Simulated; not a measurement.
# Angle-resolved view of the (100) face of hcp Mg (8-atom slab)

Wanted: the bands by layer, the work function or ionisation potential, and valence spectra of the (100) face of hcp Mg (8-atom slab).

Main program and level: unnamed code; DFT, PBE, plane-wave PAW, default files, scalar-relativistic.

**1. Starting point**

The structure is hexagonal, space group P6_3/mmc (No. 194). Conventional cell: a = 3.209 Å, b = 3.209 Å, c = 5.210 Å, α = 90.00°, β = 90.00°, γ = 120.00°. Nearest to Mg lie 12 Mg at 3.20 to 3.21 Å.

**2. The crystal that the slab is cut from**

The crystal itself, as given and without relaxation, is the reference for what the surface changes.

input.yaml reads:

```yaml
crystal:
  lattice:
    - [3.2093, 0.0, 0.0]
    - [-1.60465, 2.7793353284, 0.0]
    - [0.0, 0.0, 5.2103]
  atoms:
    - { symbol: Mg, position: [0.6666666667, 0.3333333333, 0.75] }
    - { symbol: Mg, position: [0.3333333333, 0.6666666667, 0.25] }
kpoints:
  mp_grid: { grid: [18, 18, 8] }
scf:
  occupations: { method: fermi_dirac, width: 0.05 }
  n_extra_bands: 12
hamiltonian:
  xc: pbe
  pseudopotentials: { kind: paw }
output:
  forces: true
  stress: true
  efg: { contact_densities: true }
  dos:
    projected: true
    de: 0.05
    e_range: [-30, 12]
    nscf_kmesh: { grid: [18, 18, 12] }
```

Started as:

```bash
$ dft run input.yaml --threads 4 --pin off --max-ram 8192MiB --backend cpu --events-out ev --progress --plain --runs-dir out
```

Numbers of over 12 decimals in the logs are rounded to 6 here.

Log:

```text
scf.n_extra_bands = 12 over 10 filled bands (N_el = 20.0): the run solves 22 bands
Engine: dft, x86_64-unknown-linux-gnu
Pseudopotentials: kind: paw
Pseudopotential: Mg, paw, valence charge 10, recommended cutoff 420 eV (normal), Mg.paw
Functional definition: PBE
  parameter kappa = 0.804
  parameter beta = 0.066725
  exchange = pbe_x(kappa = kappa, mu = beta*pi^2/3)
  correlation = pbe_c(beta = beta)
Crystal: 2 atoms, lattice volume = 46.474 Å³
Basis set: ecut = 420 eV, 941 PW (Γ), exchange–correlation on 48×48×72 points (8 copies of the dense FFT grid, shifted against one another)
Bands: 22, of which v1, the nominal top of the filled ones, is band 10 counted from 1 (9 counted from 0)
Symmetry: 24 space group operations
Space group: P63/mmc (ITA 194), of the structure as read, at distance tolerance 3.6e-5 Å
k-points: 185 of 2592
Non-local potential: Mg, projectors of the file, l = 0: 3, l = 1: 2, l = 2: 1
PAW form: soft (Blöchl's): semilocal exchange-correlation on the pseudo side does not see the compensation charge
PAW one-centre angular grid: Mg, 110 points (default); XC on 64 Gauss nodes
Initial density: superposition of atomic densities (neutral atoms: chi_scale 0, normalization atom), corrected by the library's trained network
Initial wavefunctions: pseudopotential atomic-orbital guess
Functional: x = pbe(κ = 0.804, μ = 0.219515), c = pbe(β = 0.066725)
SCF iter   1: F=—  HF=-3847.608116 eV  |F-HF|=—  |Δ(HF+E_count)|=         —  Δρ=8.66e-4  dr2=4.21e-4  ethr=1.77e-3  ⟨swp⟩=5.4  Hψ=18693  notcnv=0  defer=587
preconditioner: auto → none  [metal: Δε(μ)=0.007 eV  Ē_g=12.553 eV  σ=0.050 eV  W_gap=0.04  n_scr=8 (ndim 8)  ℏωp=10.9 eV  f_vac=0.000  D(μ)=0.94/eV (n_scr^D=2)  sad-step TF]
SCF iter   2: F=—  HF=-3847.608081 eV  |F-HF|=—  |Δ(HF+E_count)|=   3.50e-5  Δρ=6.01e-4  dr2=2.04e-4  ethr=2.10e-6  ⟨swp⟩=2.1  Hψ=6984  notcnv=0  defer=658
SCF iter   3: F=—  HF=-3847.608098 eV  |F-HF|=—  |Δ(HF+E_count)|=   1.65e-5  Δρ=2.52e-4  dr2=1.78e-5  ethr=1.02e-6  ⟨swp⟩=2.0  Hψ=4820  notcnv=0  defer=658
SCF iter   4: F=—  HF=-3847.608109 eV  |F-HF|=—  |Δ(HF+E_count)|=   1.09e-5  Δρ=9.87e-5  dr2=2.27e-6  ethr=8.90e-8  ⟨swp⟩=2.8  Hψ=5551  notcnv=0  defer=658
iter 5 did not close the SCF: its close was put off for the readings that it lacked (scf_convergence_deferred on its scf_iter line)
SCF iter   5: F=-3847.608107 eV  HF=-3847.608107 eV  |F-HF|=1.87e-8  |Δ(HF+E_count)|=   1.65e-6  Δρ=8.64e-6  dr2=2.86e-8  ethr=1.14e-8  ⟨swp⟩=2.0  Hψ=5013  notcnv=0  defer=658
SCF iter   6: F=-3847.608107 eV  HF=-3847.608107 eV  |F-HF|=2.64e-9  |Δ(HF+E_count)|=   2.28e-8  Δρ=2.93e-6  dr2=1.96e-9  ethr=1.43e-10  ⟨swp⟩=6.3  Hψ=15756  notcnv=0
SCF 1 converged in 6 iterations: F = -3847.608107 eV  dr2 = 1.96e-9
  greatest PAW one-centre occupation: 1.000 electrons in one spin orbital (limit 2), on the Mg atom at site 1 (counted from 0), in its partial waves of l = 0
NSCF: frozen V_eff on 259 k-points
SCF converged after 6 iterations
Free energy (F): -3847.608107 eV
Harris-Foulkes:  -3847.608107 eV  (|F-HF|=2.64e-9)
Internal energy: -3847.600634 eV  (E = F + TS)
E sigma→0 (E₀):  -3847.604371 eV
Entropy (-TS):   -0.007473 eV (-3.736 meV/atom)
Fermi energy:    5.556338 eV
--- Per-component energies (eV) ---
  E_band       = -717.125376
  E_kinetic    = 149.496708
  E_local      = -3250.346411  (includes V_loc(G=0)·N_el)
  E_nonlocal   = 191.366041
  E_hartree    = 1161.103841
  E_xc         = -56.721858
  E_vxc        = -73.167457  (∫ρ·V_xc dr)
  E_paw        = -585.107126  (= ΣΔE_a)
  E_vpaw       = -56.679450  (= ΣTr[D̂ρ^β])
  E_aug_tail   = -0.000008  (compensation charges beyond the density's cutoff)
  E_ewald      = -1457.391822
  E_smearing   = -0.007473  (= −TS)
  E_closure    = -0.000000  (closes the sum)
  Σ components = -3847.608107   (vs F -3847.608107, Δ=0.00e0)
--- Forces (eV/Å), atoms counted from 1 ---
  atom   1  Mg     0.00000000    -0.00000000     0.00000000
  atom   2  Mg     0.00000000     0.00000000     0.00000000
  max |Σ_I F_I| component: 1.85e-17 eV/Å
--- Stress (GPa, compression-positive) ---
       -0.288346       0.000000       0.000000
        0.000000      -0.288346       0.000000
        0.000000       0.000000      -0.782116
  P = ⅓ Tr σ = -0.4529 GPa (-4.529 kbar)
--- PAW observables at the nuclei: V_zz in 10²¹ V/m², potentials from the cell's mean, atoms counted from 1 ---
  atom   1  Mg V_zz =    +0.088364   η = 0.0000   by run symmetry: allowed
            electrostatic potential = -1098.504152 V   contact ρ = 7800.741575 e/Å³
  atom   2  Mg V_zz =    +0.088364   η = 0.0000   by run symmetry: allowed
            electrostatic potential = -1098.504152 V   contact ρ = 7800.741575 e/Å³
--- Band table (eV; the first three rows and the last of 185) ---
  k-point 0: bands = [... 6 lower, -37.2040, -37.2040, -1.3274, 3.8946, 4.3101, 16.4100, 16.4100, 16.5079, ... 8 higher]
  k-point 1: bands = [... 6 lower, -37.2042, -37.2042, -1.2402, 2.8396, 5.5155, 16.3866, 16.4789, 16.4789, ... 8 higher]
  k-point 2: bands = [... 6 lower, -37.2047, -37.2047, -0.9792, 1.7557, 7.0503, 14.4892, 16.6781, 16.6781, ... 8 higher]
  k-point 184: bands = [... 6 lower, -37.2111, -37.2111, 5.7577, 5.7577, 6.2326, 6.2326, 7.0686, 7.0686, ... 8 higher]
```

It took 3.5 s on 4 threads of Intel Xeon at 2.60GHz (Ice Lake), shared host; peak memory 0.49 GiB.

Numbers from this step:

| Item | Value |
| --- | --- |
| free energy | -3847.6081 eV |
| energy at zero smearing | -3847.6044 eV |
| smearing term TS | 0.007473 eV |
| Fermi energy | 5.556 eV |
| symmetry operations | 24 |
| pressure | -0.4529 GPa |
| zero of energy | Fermi level |
| share of occupied states in no projected shell | 0.2749 of the occupied states in the window |
| DOS at the Fermi level | 0.7778 states/eV/cell |

The DOS has structure finer than the step of the table below, so its rows give means over 1 eV, whole bins alone (the curve runs from -8.32 to 12.0 eV). Peaks (eV: height): total -1.1: 0.965, 0.7: 1.08, 10.9: 1.57; Mg 3s -2.4: 0.589, 0.7: 0.355, 2.1: 0.208; Mg 3p* 10.9: 1.56.

* holds the states left over by the projection beside any projected weight of its own. The DOS by E, zero at the Fermi level; means over each step; values in states/eV/cell:

| E (eV) | total | Mg 3s | Mg 3p* |
| --- | --- | --- | --- |
| -7 | 0.0418 | 0.0418 | 2.6e-5 |
| -6 | 0.286 | 0.285 | 8.6e-4 |
| -5 | 0.435 | 0.430 | 0.00584 |
| -4 | 0.550 | 0.525 | 0.0247 |
| -3 | 0.652 | 0.571 | 0.0812 |
| -2 | 0.757 | 0.530 | 0.227 |
| -1 | 0.869 | 0.371 | 0.498 |
| 0 | 0.767 | 0.277 | 0.490 |
| 1 | 1.02 | 0.262 | 0.762 |
| 2 | 0.974 | 0.171 | 0.802 |
| 3 | 1.08 | 0.146 | 0.933 |
| 4 | 1.13 | 0.0879 | 1.04 |
| 5 | 1.11 | 0.0628 | 1.05 |
| 6 | 1.22 | 0.0750 | 1.15 |
| 7 | 1.33 | 0.0487 | 1.28 |
| 8 | 1.31 | 0.0271 | 1.29 |
| 9 | 1.41 | 0.0258 | 1.38 |
| 10 | 1.47 | 0.0168 | 1.45 |
| 11 | 1.40 | 0.00948 | 1.39 |

Recipe: projected DOS times atomic cross section and asymmetry factor (linear light, 54.7° from the polarisation), occupied states only, Fermi edge at 300 K, a Lorentzian width of 0.05 eV growing by 0.08 eV per eV of binding energy, and a resolution of 0.6 eV. Curves are cut 10 eV under the photon energy, above any shell that the free atom's threshold puts out of reach, or at the lower edge of the window: 8.3 eV at 21.2 eV, 8.3 eV at 100 eV, 8.3 eV at 1486.7 eV, 8.3 eV at 2150 eV and 8.3 eV at 5414.7 eV. Matrix elements of the solid and inelastic losses aren't modelled, nor non-dipole terms, which matter above 3 keV.

Share of each shell in the spectrum's area (%), by photon energy:

| shell | 21.2 eV | 100 eV | 1486.7 eV | 2150 eV | 5414.7 eV |
| --- | --- | --- | --- | --- | --- |
| Mg 3s | 89.3 | 82.7 | 97.4 | 98.2 | 99.2 |
| Mg 3p* | 10.7 | 17.3 | 2.6 | 1.8 | 0.8 |

Cross sections used, in Mb an electron:

| shell | 21.2 eV | 100 eV | 1486.7 eV | 2150 eV | 5414.7 eV |
| --- | --- | --- | --- | --- | --- |
| Mg 3s | 0.12 | 0.029 | 1.8e-4 | 7.3e-5 | 6.3e-6 |
| Mg 3p* | 0.039 | 0.016 | 1.3e-5 | 3.6e-6 | 1.3e-7 |

At the Fermi level the DOS is 0.78 states/eV a cell.

**3. Relaxing the atoms**

System of this step: Mg. The cell holds 8 atoms: 8 Mg. Cell: a = 3.209 Å, b = 5.210 Å, c = 23.264 Å, α = 90.0°, β = 90.0°, γ = 90.0°. It derives from Mg. How the cell was made: stoichiometric; both faces alike. Regions: L1, 1 atom (1 Mg); L2, 1 atom (1 Mg); L3, 1 atom (1 Mg); mid, 2 atoms (2 Mg); rest, 3 atoms (3 Mg). Vacuum lies along c.

The cut or typed positions aren't at rest, and spectra shift with geometry, so the relaxation comes first. 2 atoms are held to stand for the bulk.

input.yaml reads:

```yaml
crystal:
  lattice:
    - [3.2093, 0.0, 0.0]
    - [0.0, 5.2103, 0.0]
    - [0.0, 0.0, 23.2644510946]
  atoms:
    - { symbol: Mg, position: [1.0, 0.25, 0.699111749] }
    - { symbol: Mg, position: [0.5, 0.75, 0.659289399] }
    - { symbol: Mg, position: [0.5, 0.25, 0.5796447] }
    - { symbol: Mg, position: [0.0, 0.75, 0.53982235] }
    - { symbol: Mg, position: [0.0, 0.25, 0.46017765] }
    - { symbol: Mg, position: [0.5, 0.75, 0.4203553] }
    - { symbol: Mg, position: [0.5, 0.25, 0.340710601] }
    - { symbol: Mg, position: [1.0, 0.75, 0.300888251] }
kpoints:
  mp_grid: { grid: [10, 6, 1] }
scf:
  occupations: { method: fermi_dirac, width: 0.05 }
  n_extra_bands: 8
hamiltonian:
  xc: pbe
  pseudopotentials: { kind: paw }
output:
  forces: true
  write_potential: true
  volumetric_format: []
relax:
  f_tol: 0.03
  max_steps: 45
  constraints: [{ sites: [3, 4] }]
```

Log:

```text
[...]
Crystal: 8 atoms, lattice volume = 389.015 Å³
Basis set: ecut = 420 eV, 7639 PW (Γ), exchange–correlation on 48×72×320 points (8 copies of the dense FFT grid, shifted against one another)
Bands: 48, of which v1, the nominal top of the filled ones, is band 40 counted from 1 (39 counted from 0)
Symmetry: 8 space group operations
[...]
k-points: 24 of 60
[...]
SCF iter   1: F=—  HF=-15389.157041 eV  |F-HF|=—  |Δ(HF+E_count)|=         —  Δρ=7.30e-4  dr2=4.36e-3  ethr=1.77e-3  ⟨swp⟩=14.2  Hψ=6013  notcnv=0  defer=9
[...]
SCF iter   6: F=-15389.158208 eV  HF=-15389.158208 eV  |F-HF|=1.65e-8  |Δ(HF+E_count)|=   6.65e-8  Δρ=9.13e-7  dr2=1.95e-8  ethr=1.80e-9  ⟨swp⟩=8.6  Hψ=7150  notcnv=0
SCF 1 converged in 6 iterations: F = -15389.158208 eV  dr2 = 1.95e-8
[...]
relax step   1: F+E_penalty+E_count = -15389.15820780 eV  Δ(F+E_penalty+E_count) = +0.000e0 eV  max|allowed force component| = 1.083e-1 eV/Å  Δτ_max = 0.0000 Å  (6 SCF iters, dr2 threshold 2.25e-5 eV, accepted)
[...]
iter 1 solved again at ethr=3.79e-6 eV; its pass at ethr=3.10e-3 eV (dr2=3.03e-3 eV) is discarded
[...]
SCF iter   5: F=-15389.171899 eV  HF=-15389.171899 eV  |F-HF|=2.28e-9  |Δ(HF+E_count)|=   1.20e-7  Δρ=1.93e-6  dr2=1.61e-8  ethr=1.25e-10  ⟨swp⟩=10.1  Hψ=7868  notcnv=0
SCF 2 converged in 5 iterations: F = -15389.171899 eV  dr2 = 1.61e-8
relax step   2: F+E_penalty+E_count = -15389.17189897 eV  Δ(F+E_penalty+E_count) = -1.369e-2 eV  max|allowed force component| = 5.447e-2 eV/Å  Δτ_max = 0.0702 Å  (5 SCF iters, accepted)
SCF iter   1: F=—  HF=-15389.174975 eV  |F-HF|=—  |Δ(HF+E_count)|=         —  Δρ=3.65e-4  dr2=1.83e-3  ethr=8.91e-6  ⟨swp⟩=5.8  Hψ=3212  notcnv=0  defer=22
[...]
SCF iter   5: F=-15389.174936 eV  HF=-15389.174936 eV  |F-HF|=3.50e-9  |Δ(HF+E_count)|=   1.65e-7  Δρ=1.57e-6  dr2=1.62e-8  ethr=1.25e-10  ⟨swp⟩=10.4  Hψ=7961  notcnv=0
SCF 3 converged in 5 iterations: F = -15389.174936 eV  dr2 = 1.62e-8
relax step   3: F+E_penalty+E_count = -15389.17493561 eV  Δ(F+E_penalty+E_count) = -3.037e-3 eV  max|allowed force component| = 4.911e-3 eV/Å  Δτ_max = 0.0358 Å  (5 SCF iters, accepted)
NSCF: frozen V_eff on 24 k-points
the band table was solved once a step of the walk had ended and its energy, with any forces and stress, was formed, with the checks that follow a solve (5544 applications of the Hamiltonian). They found nothing against the state; the energy, forces and stress were not computed again (output.eigenvalues in the input reference)
WARN: The output density's exchange-correlation potential varies sharply where the density is thin. Do not read a vacuum level from v_tot or v_xc, or from such a field of the output density. On a cell that repeats whose density bears no net charge and no dipole along the vacuum's axis use v_es (v_loc + v_h of the components); under efield.dipole_correction with no amplitude use v_es + v_field, which holds any externa [...]
SCF converged after 5 iterations
Free energy (F): -15389.174936 eV
[...]
Internal energy: -15389.148697 eV  (E = F + TS)
E sigma→0 (E₀):  -15389.161816 eV
Entropy (-TS):   -0.026239 eV (-3.280 meV/atom)
Fermi energy:    0.880873 eV
[...]
--- Forces (eV/Å), atoms counted from 1 ---
  atom   1  Mg     0.00000000     0.00000000    -0.00162121
  atom   2  Mg     0.00000000     0.00000000    -0.00491128
  atom   3  Mg     0.00000000     0.00000000    -0.00440821
  atom   4  Mg     0.00000000     0.00000000     0.19801546
  atom   5  Mg     0.00000000     0.00000000    -0.19801546
  atom   6  Mg     0.00000000     0.00000000     0.00440821
  atom   7  Mg     0.00000000     0.00000000     0.00491128
  atom   8  Mg     0.00000000     0.00000000     0.00162121
  max |Σ_I F_I| component: 3.64e-17 eV/Å
--- Band table (eV; the first three rows and the last of 24) ---
  k-point 0: bands = [... 36 lower, -0.6478, -0.6250, -0.2029, 0.0333, 0.6045, 1.0546, 1.1726, 1.7678, ... 4 higher]
  k-point 1: bands = [... 36 lower, -2.0518, -1.3382, -0.4507, -0.2187, 1.2798, 1.2852, 1.4901, 2.2132, ... 4 higher]
  k-point 2: bands = [... 36 lower, -2.6397, -1.8962, -1.4148, -0.0788, 0.0691, 1.3462, 2.2860, 3.2939, ... 4 higher]
  k-point 23: bands = [... 36 lower, -0.3561, -0.3561, -0.1631, -0.1631, 0.9970, 0.9970, 0.9999, 0.9999, ... 4 higher]
--- Relaxed structure (3 steps of the walk, 3 accepted, 0 SCFs on fresh bases) ---
  F+E_penalty+E_count = -15389.17493561 eV   max|allowed force component| = 4.911e-3 eV/Å
  atoms:
    - { symbol: Mg, position: [1.0, 0.25, 0.694836] }
    - { symbol: Mg, position: [0.5, 0.75, 0.661332] }
    - { symbol: Mg, position: [0.5, 0.25, 0.577722] }
    - { symbol: Mg, position: [0.0, 0.75, 0.53982235] }
    - { symbol: Mg, position: [0.0, 0.25, 0.460178] }
    - { symbol: Mg, position: [0.5, 0.75, 0.422278] }
    - { symbol: Mg, position: [0.5, 0.25, 0.338668] }
    - { symbol: Mg, position: [1.0, 0.75, 0.305164] }
```

Elapsed: 12 s, on 4 threads; peak memory 0.92 GiB; 43 s of CPU time.

The steps of the relaxation:

| step | energy less that of the first step (eV) | largest force component (eV/Å) |
| --- | --- | --- |
| 1 | 0.0000 | 0.1083 |
| 2 | -0.0137 | 0.0545 |
| 3 | -0.0167 | 0.0049 |

The run keeps the 8 symmetry operations that it works with, so distortions that break them were not tested.

The atoms that moved most (Å):

| atom | dx | dy | dz | length |
| --- | --- | --- | --- | --- |
| Mg1 | 0.000 | 0.000 | -0.099 | 0.099 |
| Mg8 | 0.000 | 0.000 | 0.099 | 0.099 |
| Mg2 | 0.000 | 0.000 | 0.048 | 0.048 |
| Mg7 | 0.000 | 0.000 | -0.048 | 0.048 |
| Mg3 | 0.000 | 0.000 | -0.045 | 0.045 |
| Mg6 | 0.000 | 0.000 | 0.045 | 0.045 |

This step gave:

```
free energy               : -15389.1749 eV
energy at zero smearing   : -15389.1618 eV
smearing term TS          : 0.02624 eV
Fermi energy              : 0.8809 eV
symmetry operations       : 8
work function, upper face : 3.564 eV
work function, lower face : 3.564 eV
```

The relaxation ends 2.1 meV an atom lower, with a largest force component of 0.0049 eV/Å on the free atoms.

(Continued in part 2 of 3.)

[Logs are printed without paths, hosts, clocks, repeated set-up lines and the standing remarks that a program may print on its own settings, such as how far it seeks lower states.]

[Hosts, paths, dates, database ids (printed as entryN), source tags and the programs' standing remarks are cut or masked in the printed files.]

[Maps of the electrostatic potential energy from the program leave out the sawtooth potential of an applied field or a dipole correction, so their vacuum need not be flat; work functions include it.]
